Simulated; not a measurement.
**VTeO4: which magnetic order is lowest**

Does VTeO4 prefer parallel or opposed moments?

Main program and level: unnamed code; PBEsol with U = 3.2 eV on V d; plane-wave spin-polarised DFT, collinear, default PAW files, self-consistent single point.

Report form: the programs' logs are mostly left out.

## Step 1: The starting structure

The structure is monoclinic, space group P2_1/c (No. 14). Conventional cell: a = 4.379 Å, b = 13.502 Å, c = 5.446 Å, α = 90.00°, β = 91.72°, γ = 90.00°. Nearest to V lie 5 O at 1.61 to 2.03 Å. Nearest to Te lie 4 O at 1.85 to 2.20 Å. Nearest to O lie 2 V at 1.93 to 2.03 Å and 1 Te at 2.02 Å. O has 1 Te at 1.85 Å and 1 V at 1.95 Å nearest. O has 2 Te at 1.87 to 2.20 Å and 1 V at 2.03 Å nearest. Nearest to O lie 1 V at 1.61 Å. Farther neighbours and most contacts between anions are not listed.

## Step 2: Run 1 (ferro ++++)

The first start has every moment pointing the same way.

Input file input.yaml:

```yaml
crystal:
  lattice:
    - [4.379, 0.0, 0.0]
    - [0.0, 13.502, 0.0]
    - [-0.1634625313, 0.0, 5.4435462707]
  atoms:
    - { symbol: V, position: [0.68, 0.1604, 0.661], spin: 2.0 }
    - { symbol: V, position: [0.32, 0.6604, 0.839], spin: 2.0 }
    - { symbol: V, position: [0.32, 0.8396, 0.339], spin: 2.0 }
    - { symbol: V, position: [0.68, 0.3396, 0.161], spin: 2.0 }
    - { symbol: Te, position: [0.0411, 0.3909, 0.6428] }
    - { symbol: Te, position: [0.9589, 0.8909, 0.8572] }
    - { symbol: Te, position: [0.9589, 0.6091, 0.3572] }
    - { symbol: Te, position: [0.0411, 0.1091, 0.1428] }
    - { symbol: O, position: [0.808, 0.223, 0.988] }
    - { symbol: O, position: [0.192, 0.723, 0.512] }
    - { symbol: O, position: [0.192, 0.777, 0.012] }
    - { symbol: O, position: [0.808, 0.277, 0.488] }
    - { symbol: O, position: [0.749, 0.08, 0.37] }
    - { symbol: O, position: [0.251, 0.58, 0.13] }
    - { symbol: O, position: [0.251, 0.92, 0.63] }
    - { symbol: O, position: [0.749, 0.42, 0.87] }
    - { symbol: O, position: [0.832, 0.048, 0.88] }
    - { symbol: O, position: [0.168, 0.548, 0.62] }
    - { symbol: O, position: [0.168, 0.952, 0.12] }
    - { symbol: O, position: [0.832, 0.452, 0.38] }
    - { symbol: O, position: [0.313, 0.167, 0.674] }
    - { symbol: O, position: [0.687, 0.667, 0.826] }
    - { symbol: O, position: [0.687, 0.833, 0.326] }
    - { symbol: O, position: [0.313, 0.333, 0.174] }
magnetization:
  spin_polarized: true
kpoints:
  mp_grid: { grid: [6, 2, 4] }
hamiltonian:
  xc: pbesol
  hubbard:
    sites: [{ species: V, l: d, u_eff: 3.2 }]
    projectors: ortho-atomic
scf:
  occupations: { method: fermi_dirac, width: 0.1 }
checkpoint:
  write: ground.run
  compress: false
  write_wavefunctions: false
  write_every: 100000
```

Started as:

```
$ dft run input.yaml --threads 32 --pin off --max-ram 92160MiB --backend cuda --events-out ev --progress --plain --runs-dir out --max-vram 78GiB
```

Elapsed: 3.3 s, on 1 × NVIDIA GB200 with 32 threads of Arm Neoverse V2, shared host; peak memory 1.4 GiB; 38 s of CPU time.

Site moment by atom:

```csv
atom,site moment (μB)
V1,0.697
V2,0.697
V3,0.697
V4,0.697
Te5,0.005
Te6,0.005
Te7,0.005
Te8,0.005
O9,-0.011
O10,-0.011
O11,-0.011
O12,-0.011
O13,0.004
O14,0.004
O15,0.004
O16,0.004
O17,-0.012
O18,-0.012
O19,-0.012
O20,-0.012
O21,-0.086
O22,-0.086
O23,-0.086
O24,-0.086
```

The run ends ferromagnetic, with moments up to 0.697 μB.

## Step 3: Order 2, typed as antiferro +−+−

Opposed moments come next; the k mesh has the same density, so that energies compare.

To compare like with like, the orbital state of the lowest run so far is carried over.

input.yaml, as its differences from that of step 2:

```diff
@@ -7,5 +7,5 @@
     - { symbol: V, position: [0.68, 0.1604, 0.661], spin: 2.0 }
-    - { symbol: V, position: [0.32, 0.6604, 0.839], spin: 2.0 }
+    - { symbol: V, position: [0.32, 0.6604, 0.839], spin: -2.0 }
     - { symbol: V, position: [0.32, 0.8396, 0.339], spin: 2.0 }
-    - { symbol: V, position: [0.68, 0.3396, 0.161], spin: 2.0 }
+    - { symbol: V, position: [0.68, 0.3396, 0.161], spin: -2.0 }
     - { symbol: Te, position: [0.0411, 0.3909, 0.6428] }
@@ -37,3 +37,64 @@
   hubbard:
-    sites: [{ species: V, l: d, u_eff: 3.2 }]
+    occupation_matrices:
+      a0_more:
+        matrix:
+          - [0.6992, 0.0087, 0.2498, 0.2069, -0.0407]
+          - [0.0087, 0.2969, -0.0026, 0.0118, 0.0013]
+          - [0.2498, -0.0026, 0.4052, 0.1572, -0.0183]
+          - [0.2069, 0.0118, 0.1572, 0.4856, -0.0301]
+          - [-0.0407, 0.0013, -0.0183, -0.0301, 0.3035]
+      a0_less:
+        matrix:
+          - [0.168, -0.0013, -0.054, -0.0938, 0.0088]
+          - [-0.0013, 0.2367, -0.0092, 0.0061, 0.0041]
+          - [-0.054, -0.0092, 0.1931, -0.0308, 0.0132]
+          - [-0.0938, 0.0061, -0.0308, 0.2538, -0.0014]
+          - [0.0088, 0.0041, 0.0132, -0.0014, 0.2394]
+      a1_more:
+        matrix:
+          - [0.6992, 0.0087, -0.2498, 0.2069, 0.0407]
+          - [0.0087, 0.2969, 0.0026, 0.0118, -0.0013]
+          - [-0.2498, 0.0026, 0.4052, -0.1572, -0.0183]
+          - [0.2069, 0.0118, -0.1572, 0.4856, 0.0301]
+          - [0.0407, -0.0013, -0.0183, 0.0301, 0.3035]
+      a1_less:
+        matrix:
+          - [0.168, -0.0013, 0.054, -0.0938, -0.0088]
+          - [-0.0013, 0.2367, 0.0092, 0.0061, -0.0041]
+          - [0.054, 0.0092, 0.1931, 0.0308, 0.0132]
+          - [-0.0938, 0.0061, 0.0308, 0.2538, 0.0014]
+          - [-0.0088, -0.0041, 0.0132, 0.0014, 0.2394]
+      a2_more:
+        matrix:
+          - [0.6992, 0.0087, 0.2498, 0.2069, -0.0407]
+          - [0.0087, 0.2969, -0.0026, 0.0118, 0.0013]
+          - [0.2498, -0.0026, 0.4052, 0.1572, -0.0183]
+          - [0.2069, 0.0118, 0.1572, 0.4856, -0.0301]
+          - [-0.0407, 0.0013, -0.0183, -0.0301, 0.3035]
+      a2_less:
+        matrix:
+          - [0.168, -0.0013, -0.054, -0.0938, 0.0088]
+          - [-0.0013, 0.2367, -0.0092, 0.0061, 0.0041]
+          - [-0.054, -0.0092, 0.1931, -0.0308, 0.0132]
+          - [-0.0938, 0.0061, -0.0308, 0.2538, -0.0014]
+          - [0.0088, 0.0041, 0.0132, -0.0014, 0.2394]
+      a3_more:
+        matrix:
+          - [0.6992, 0.0087, -0.2498, 0.2069, 0.0407]
+          - [0.0087, 0.2969, 0.0026, 0.0118, -0.0013]
+          - [-0.2498, 0.0026, 0.4052, -0.1572, -0.0183]
+          - [0.2069, 0.0118, -0.1572, 0.4856, 0.0301]
+          - [0.0407, -0.0013, -0.0183, 0.0301, 0.3035]
+      a3_less:
+        matrix:
+          - [0.168, -0.0013, 0.054, -0.0938, -0.0088]
+          - [-0.0013, 0.2367, 0.0092, 0.0061, -0.0041]
+          - [0.054, 0.0092, 0.1931, 0.0308, 0.0132]
+          - [-0.0938, 0.0061, 0.0308, 0.2538, 0.0014]
+          - [-0.0088, -0.0041, 0.0132, 0.0014, 0.2394]
+    sites:
+      - { site: 0, l: d, u_eff: 3.2, starting_ns: [{ spin: up, occupation_matrix: a0_more }, { spin: down, occupation_matrix: a0_less }] }
+      - { site: 1, l: d, u_eff: 3.2, starting_ns: [{ spin: up, occupation_matrix: a1_less }, { spin: down, occupation_matrix: a1_more }] }
+      - { site: 2, l: d, u_eff: 3.2, starting_ns: [{ spin: up, occupation_matrix: a2_more }, { spin: down, occupation_matrix: a2_less }] }
+      - { site: 3, l: d, u_eff: 3.2, starting_ns: [{ spin: up, occupation_matrix: a3_less }, { spin: down, occupation_matrix: a3_more }] }
     projectors: ortho-atomic
@@ -41,2 +102,3 @@
   occupations: { method: fermi_dirac, width: 0.1 }
+  lower_state_search: "off"
 checkpoint:
```

The job ended after 3 s (1 × NVIDIA GB200 with 32 threads; peak memory 1.4 GiB; 33 s of CPU time).

Site moment by atom:

| atom | site moment (μB) |
| --- | --- |
| V1 | 0.688 |
| V2 | -0.688 |
| V3 | 0.688 |
| V4 | -0.688 |
| Te5 | -0.002 |
| Te6 | 0.002 |
| Te7 | -0.002 |
| Te8 | 0.002 |
| O9 | 0.001 |
| O10 | -0.001 |
| O11 | 0.001 |
| O12 | -0.001 |
| O13 | 0.002 |
| O14 | -0.002 |
| O15 | 0.002 |
| O16 | -0.002 |
| O17 | -0.011 |
| O18 | 0.011 |
| O19 | -0.011 |
| O20 | 0.011 |
| O21 | -0.088 |
| O22 | 0.088 |
| O23 | -0.088 |
| O24 | 0.088 |

The run ends antiferromagnetic, with moments up to 0.688 μB, 0.850 meV an atom above the first run in free energy.

## Step 4: Start 3: antiferro ++−−

The density is converged from the given moments; the state reached depends on that start.

To compare like with like, the orbital state of the lowest run so far is carried over.

input.yaml, as its differences from that of step 3:

```diff
@@ -7,4 +7,4 @@
     - { symbol: V, position: [0.68, 0.1604, 0.661], spin: 2.0 }
-    - { symbol: V, position: [0.32, 0.6604, 0.839], spin: -2.0 }
-    - { symbol: V, position: [0.32, 0.8396, 0.339], spin: 2.0 }
+    - { symbol: V, position: [0.32, 0.6604, 0.839], spin: 2.0 }
+    - { symbol: V, position: [0.32, 0.8396, 0.339], spin: -2.0 }
     - { symbol: V, position: [0.68, 0.3396, 0.161], spin: -2.0 }
@@ -96,4 +96,4 @@
       - { site: 0, l: d, u_eff: 3.2, starting_ns: [{ spin: up, occupation_matrix: a0_more }, { spin: down, occupation_matrix: a0_less }] }
-      - { site: 1, l: d, u_eff: 3.2, starting_ns: [{ spin: up, occupation_matrix: a1_less }, { spin: down, occupation_matrix: a1_more }] }
-      - { site: 2, l: d, u_eff: 3.2, starting_ns: [{ spin: up, occupation_matrix: a2_more }, { spin: down, occupation_matrix: a2_less }] }
+      - { site: 1, l: d, u_eff: 3.2, starting_ns: [{ spin: up, occupation_matrix: a1_more }, { spin: down, occupation_matrix: a1_less }] }
+      - { site: 2, l: d, u_eff: 3.2, starting_ns: [{ spin: up, occupation_matrix: a2_less }, { spin: down, occupation_matrix: a2_more }] }
       - { site: 3, l: d, u_eff: 3.2, starting_ns: [{ spin: up, occupation_matrix: a3_less }, { spin: down, occupation_matrix: a3_more }] }
```

Wall time 3.3 s (1 × NVIDIA GB200 with 32 threads); peak memory 1.4 GiB.

Site moment by atom:

```
atom  site moment (μB)
  V1             0.688
  V2             0.688
  V3            -0.688
  V4            -0.688
 Te5            -0.001
 Te6            -0.001
 Te7             0.001
 Te8             0.001
  O9             0.000
 O10             0.000
 O11             0.000
 O12             0.000
 O13             0.001
 O14             0.001
 O15            -0.001
 O16            -0.001
 O17            -0.008
 O18            -0.008
 O19             0.008
 O20             0.008
 O21            -0.088
 O22            -0.088
 O23             0.088
 O24             0.088
```

The run ends antiferromagnetic, with moments up to 0.688 μB, 0.871 meV an atom above the first run in free energy.

## Step 5: Start 4: antiferro +−−+

A self-consistent run from these starting moments shows which magnetic state they lead to.

To compare like with like, the orbital state of the lowest run so far is carried over.

input.yaml, as its differences from that of step 4:

```diff
@@ -7,5 +7,5 @@
     - { symbol: V, position: [0.68, 0.1604, 0.661], spin: 2.0 }
-    - { symbol: V, position: [0.32, 0.6604, 0.839], spin: 2.0 }
+    - { symbol: V, position: [0.32, 0.6604, 0.839], spin: -2.0 }
     - { symbol: V, position: [0.32, 0.8396, 0.339], spin: -2.0 }
-    - { symbol: V, position: [0.68, 0.3396, 0.161], spin: -2.0 }
+    - { symbol: V, position: [0.68, 0.3396, 0.161], spin: 2.0 }
     - { symbol: Te, position: [0.0411, 0.3909, 0.6428] }
@@ -96,5 +96,5 @@
       - { site: 0, l: d, u_eff: 3.2, starting_ns: [{ spin: up, occupation_matrix: a0_more }, { spin: down, occupation_matrix: a0_less }] }
-      - { site: 1, l: d, u_eff: 3.2, starting_ns: [{ spin: up, occupation_matrix: a1_more }, { spin: down, occupation_matrix: a1_less }] }
+      - { site: 1, l: d, u_eff: 3.2, starting_ns: [{ spin: up, occupation_matrix: a1_less }, { spin: down, occupation_matrix: a1_more }] }
       - { site: 2, l: d, u_eff: 3.2, starting_ns: [{ spin: up, occupation_matrix: a2_less }, { spin: down, occupation_matrix: a2_more }] }
-      - { site: 3, l: d, u_eff: 3.2, starting_ns: [{ spin: up, occupation_matrix: a3_less }, { spin: down, occupation_matrix: a3_more }] }
+      - { site: 3, l: d, u_eff: 3.2, starting_ns: [{ spin: up, occupation_matrix: a3_more }, { spin: down, occupation_matrix: a3_less }] }
     projectors: ortho-atomic
```

Run time: 3.3 s. Hardware: 1 × NVIDIA GB200 with 32 threads; peak memory 1.4 GiB.

The run ends antiferromagnetic, with moments up to 0.696 μB.

## Step 6: Order 5, typed as ferri +++−

To compare like with like, the orbital state of the lowest run so far is carried over.

input.yaml, as its differences from that of step 5:

```diff
@@ -7,5 +7,5 @@
     - { symbol: V, position: [0.68, 0.1604, 0.661], spin: 2.0 }
-    - { symbol: V, position: [0.32, 0.6604, 0.839], spin: -2.0 }
-    - { symbol: V, position: [0.32, 0.8396, 0.339], spin: -2.0 }
-    - { symbol: V, position: [0.68, 0.3396, 0.161], spin: 2.0 }
+    - { symbol: V, position: [0.32, 0.6604, 0.839], spin: 2.0 }
+    - { symbol: V, position: [0.32, 0.8396, 0.339], spin: 2.0 }
+    - { symbol: V, position: [0.68, 0.3396, 0.161], spin: -2.0 }
     - { symbol: Te, position: [0.0411, 0.3909, 0.6428] }
@@ -96,5 +96,5 @@
       - { site: 0, l: d, u_eff: 3.2, starting_ns: [{ spin: up, occupation_matrix: a0_more }, { spin: down, occupation_matrix: a0_less }] }
-      - { site: 1, l: d, u_eff: 3.2, starting_ns: [{ spin: up, occupation_matrix: a1_less }, { spin: down, occupation_matrix: a1_more }] }
-      - { site: 2, l: d, u_eff: 3.2, starting_ns: [{ spin: up, occupation_matrix: a2_less }, { spin: down, occupation_matrix: a2_more }] }
-      - { site: 3, l: d, u_eff: 3.2, starting_ns: [{ spin: up, occupation_matrix: a3_more }, { spin: down, occupation_matrix: a3_less }] }
+      - { site: 1, l: d, u_eff: 3.2, starting_ns: [{ spin: up, occupation_matrix: a1_more }, { spin: down, occupation_matrix: a1_less }] }
+      - { site: 2, l: d, u_eff: 3.2, starting_ns: [{ spin: up, occupation_matrix: a2_more }, { spin: down, occupation_matrix: a2_less }] }
+      - { site: 3, l: d, u_eff: 3.2, starting_ns: [{ spin: up, occupation_matrix: a3_less }, { spin: down, occupation_matrix: a3_more }] }
     projectors: ortho-atomic
```

Wall time 3.1 s (1 × NVIDIA GB200 with 32 threads); peak memory 1.4 GiB.

The run ends ferrimagnetic, with moments up to 0.697 μB, 0.436 meV an atom above the first run in free energy.

## Step 7: Ranking

Lowest of the starts tried; no proof of the ground state. Ranking, by row:

```csv
typed order,final state,order kept,energy over the lowest (meV an atom),energy (meV a magnetic atom),largest moment (μB),net moment (μB a cell),atoms
ferro ++++,ferromagnetic,yes,0,0,0.697,4,24
antiferro +--+,antiferromagnetic,yes,0.022,0.131,0.696,0,24
ferri +++-,ferrimagnetic,yes,0.436,2.615,0.697,2,24
antiferro +-+-,antiferromagnetic,yes,0.85,5.102,0.688,0,24
antiferro ++--,antiferromagnetic,yes,0.871,5.227,0.688,0,24
```

## Step 8: Check by the couplings

Couplings from a run on the lowest state (constrained moments), the nearest shells, then any above a tenth of the largest J:

```
pair  distance (Å)  mean J (meV)  range within the shell (meV)
 V–V          3.64          1.30                             0
 V–V          4.38        0.0349                             0
 V–V          4.91        0.0206                             0
 V–V          5.45        -0.258                             0
 V–V          5.48       -0.0692                             0
 V–V          5.63        0.0505                             0
 V–V          5.76        0.0522                             0
 V–V          5.94       0.00751                             0
```

With E = −Σ J e·e over ordered pairs, summed pair by pair out to 9.88 Å, the orders cost (meV a magnetic atom):

```
   typed order  self-consistent  from the couplings
    ferro ++++              0.0                 0.0
antiferro +--+              0.1                 0.2
    ferri +++-              2.6                 2.9
antiferro +-+-              5.1                 5.6
antiferro ++--              5.2                 5.8
```

## Step 9: Results

| Quantity | Value |
| --- | --- |
| lowest state found | ferromagnetic (typed ferro ++++) |
| largest site moment in that state | 0.697 μB |
| net moment a cell in that state | 4 μB |
| next state | antiferromagnetic, 0.131 meV a magnetic atom higher |

Of the runs that finished, the ferromagnetic state from the start «ferro ++++» lies lowest, with moments up to 0.697 μB, 0.13 meV a magnetic atom below the next, an antiferromagnetic state. The two lowest states lie so close that the mesh, the functional or spin–orbit coupling could swap them. The moments on V change by no more than 2 % between the orders, so they keep their size. The couplings rank the orders as the self-consistent runs do; the largest miss is 0.550 meV, on an order at 5.23 meV.

**Limits.** Only 5 distinct collinear end states were compared; further patterns, canted and longer-period orders are not in the ranking. The cell is a database entry; whether it is the phase that this substance takes at low temperature was not checked, so the results belong to this structure alone.

[Logs and program files are shortened in this print: banners, set-up blocks, solver, clock and traceback lines can be left out without a mark of their own.]

[Logs are printed without paths, hosts, clocks, repeated set-up lines and the standing remarks that a program may print on its own settings, such as how far it seeks lower states.]

[Hosts, paths, dates, database ids (printed as entryN), source tags and the programs' standing remarks are cut or masked in the printed files.]

[Where a cell is said to come from a database of computed structures, the database is the Materials Project.]
